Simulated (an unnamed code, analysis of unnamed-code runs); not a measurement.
# Migration in RbIO3 (R3m): V_O hop (3.2 Å), charge 0, part 4 of 4

Aim: the barrier of one jump in RbIO3 (R3m) at charge 0: V_O hop (3.2 Å). The model is a cell of 40 host atoms with 1 O taken out; O is the atom that moves.

unnamed code; plane-wave PAW DFT, PBEsol; nudged elastic band between two relaxed defect structures.

So far: Starting point; Relaxation of the start point, charge 0; Relaxation of the end point, charge 0; Nudged elastic band, charge 0.

### Step 4. Nudged elastic band, charge 0 (continued)

Images along the path:

```
image  path (Å)  energy (eV)       O38: x, y, z (Å)
    0     0.000       0.0000   0.034, -2.045, 9.578
    1     1.724       0.3685  -0.183, -2.005, 9.801
    2     3.447       0.7515  -0.017, -1.712, 9.380
    3     6.040       0.4721   0.671, -1.536, 8.009
    4     8.635      -0.0001   1.401, -1.066, 7.177
```

Read from the output:

```
free energy      : -98072.2789 eV
barrier forward  : 0.7515 eV
barrier backward : 0.7515 eV
end less start   : -5.85e-5 eV
hop length       : 2.931 Å
```

Track of the atom that was set to move:

```
image   x (Å)   y (Å)  z (Å)  nearest neighbour  distance (Å)
    0   0.034  -2.045  9.578                  I         1.839
    1  -0.183  -2.005  9.801                  I         1.815
    2  -0.017  -1.712   9.38                  I         2.177
    3   0.671  -1.536  8.009                  I         1.803
    4   1.401  -1.066  7.177                  I         1.836
```

The band met its tolerance of 0.05 eV/Å after 27 iterations, with image 2 on top (the start counts as 0). O38, which moves farthest between the ends, has 1 I at 1.84 Å nearest at the start and 2 I at 2.18 to 2.20 Å at the top. In at least one step between neighbouring images a covalent bond changes partner or an atom goes far. The images sample such a step coarsely, so the top may lie higher.

### Step 5. Single point at the start point, PBEsol, denser k-mesh

Three single points on a mesh of more k-points (start, top, end) test the sampling. The start is shown; top and end are run alike.

This step: plane-wave PAW DFT, PBEsol; single point of a defect supercell on a structure of the PBEsol path.

q0.start.mesh/input.yaml

```yaml
crystal:
  lattice:
    - [6.3097454, 3.64293324, 5.22176751]
    - [-6.3097454, 3.64293324, 5.22176751]
    - [0.0, -7.28586638, 5.22176758]
  atoms:
    - { symbol: Rb, position: [0.25230078, 0.26133757, 0.25234827] }
    - { symbol: I, position: [0.00379894, -0.00402045, 0.00388822] }
[... 3 atom lines left out ...]
    - { symbol: Rb, position: [0.24811979, 0.26051826, 0.76721699] }
[... 13 atom lines left out ...]
    - { symbol: O, position: [0.28936458, 0.50663563, 0.51946566] }
[... 2 atom lines left out ...]
    - { symbol: O, position: [0.52679449, 0.2926943, 0.01505099] }
[... 2 atom lines left out ...]
    - { symbol: Rb, position: [0.768756, 0.25495484, 0.7688068] }
    - { symbol: I, position: [0.50184397, 0.02211835, 0.50193528] }
    - { symbol: O, position: [0.52098117, 0.02082844, 0.798072] }
[... 2 atom lines left out ...]
    - { symbol: I, position: [0.50246524, 0.49581652, 0.00233063] }
[... 1 atom line left out ...]
    - { symbol: O, position: [0.51924831, 0.50647031, 0.28945519] }
[... 1 atom line left out ...]
    - { symbol: Rb, position: [0.74883964, 0.75405257, 0.74884427] }
    - { symbol: I, position: [0.49966121, 0.48655723, 0.49975814] }
[... 1 atom line left out ...]
    - { symbol: O, position: [0.52058539, 0.51512347, 0.79852111] }
    - { symbol: O, position: [0.79852798, 0.51518047, 0.52046339] }
basis:
  ecutwfc: 420
  xc_grid: 2
hamiltonian:
  xc: pbesol
kpoints:
  mp_grid: { grid: [2, 2, 2], shift: [0.5, 0.5, 0.5] }
scf:
  occupations: { method: fixed }
  max_iter: 80
output:
  forces: true
  eigenvalues: true
checkpoint:
  write: "../q0.start.mesh.run"
  compress: false
  write_wavefunctions: false
  write_every: 100000
```

On the command line:

```console
$ dft run input.yaml --threads 4 --pin off --max-ram 7536MiB --backend cpu --events-out ev --progress --plain --runs-dir out
```

Numbers of over 12 decimals in the logs are rounded to 6 here.

Log:

```text
[...]
Crystal: 39 atoms, lattice volume = 720.165 Å³
Basis set: ecut = 420 eV, 14075 PW (Γ), exchange–correlation on 120×120×120 points (8 copies of the dense FFT grid, shifted against one another)
Bands: 212, of which v1, the nominal top of the filled ones, is band 173 counted from 1 (172 counted from 0)
Symmetry: 1 space group operations
[...]
k-points: 4 of 8 (time reversal used)
[...]
SCF iter   1: F=—  HF=-98073.288217 eV  |F-HF|=—  |Δ(HF+E_count)|=         —  Δρ=1.28e-2  dr2=9.81e-1  ethr=1.77e-3  ⟨swp⟩=6.0  Hψ=3403  notcnv=0  defer=141
[...]
SCF iter   3: F=—  HF=-98073.042038 eV  |F-HF|=—  |Δ(HF+E_count)|=   8.93e-3  Δρ=1.24e-3  dr2=7.27e-3  ethr=1.46e-5  ⟨swp⟩=3.0  Hψ=1353  notcnv=0  defer=100
[...]
Fermi energy:    6.440469 eV
[...]
--- Forces (eV/Å), atoms counted from 1 ---
  atom   1  Rb    -0.00157440     0.00145120     0.00171393
  atom   2  I      0.00847060    -0.00450213    -0.04453472
  [... 3 atoms left out ...]
  atom   6  Rb    -0.00221418     0.00062191    -0.00213347
  [... 13 atoms left out ...]
  atom  20  O      0.00489890    -0.02482149    -0.00597191
  [... 2 atoms left out ...]
  atom  23  O      0.01462407    -0.00905995     0.02632616
  [... 2 atoms left out ...]
  atom  26  Rb    -0.00608887     0.00403551     0.00035451
  [... 1 atom left out ...]
  atom  28  O      0.01168466     0.01820263     0.00136665
  [... 2 atoms left out ...]
  atom  31  I     -0.01871174     0.00227033    -0.03268284
  [... 1 atom left out ...]
  atom  33  O      0.02354553     0.01095199    -0.00650808
  [... 2 atoms left out ...]
  atom  36  I     -0.00573993     0.00186848    -0.02307864
  [... 1 atom left out ...]
  atom  38  O      0.00706083     0.01805587     0.01546987
  atom  39  O     -0.01241967    -0.01594868     0.01502579
  max |Σ_I F_I| component: 3.06e-5 eV/Å
--- Band table (eV) ---
[...]
[... further k-points left out ...]
[key lines of the parts left out:]
SCF converged after 10 iterations
Free energy (F): -98073.043015 eV
```

The job ended after 26 s (4 threads of Arm Neoverse V2, shared host; peak memory 2.7 GiB).

Numbers from this step:

```
free energy : -98073.0430 eV
```

### Step 6. Barrier from single points, PBEsol, denser k-mesh

Analysis of the runs above: barrier from PBEsol single points on the PBEsol path.

It gives:

```yaml
barrier_forward: 0.7568 eV
barrier_backward: 0.7570 eV
end_less_start: -1.56e-4 eV
```

This gives 0.757 eV against the band's 0.751 eV (backward 0.757 against 0.752 eV). This mesh holds only the band's own point and its sign variants, so it tests the average over those and no finer sampling.

### Step 7. Results

```yaml
barrier_forward: 0.75 eV (in doubt, see below)
barrier_backward: 0.75 eV
end_less_start: 0.00 eV
hop_length: 2.93 Å
band_iterations_as_the_log_counts_them: 27
barrier_from_single_points_pbesol_denser_k_mesh: 0.76 eV (in doubt, see below)
```

In words: The top of the band lies 0.75 eV above the start and 0.75 eV above the end. In at least one step between neighbouring images a covalent bond changes partner or an atom goes far. The images sample such a step coarsely, so the top may lie higher. The order of the top as a saddle was not checked for all atoms, so a bent path could be lower. Keep in mind: one k-point off the zone centre stands for the whole zone; periodic copies of the defect are only 9.0 Å apart; spin–orbit coupling, which can matter with heavy atoms, is left out.

[Logs are printed without paths, hosts, clocks, repeated set-up lines and the standing remarks that a program may print on its own settings, such as how far it seeks lower states.]

[Hosts, paths, dates, database ids (printed as entryN), source tags and the programs' standing remarks are cut or masked in the printed files.]
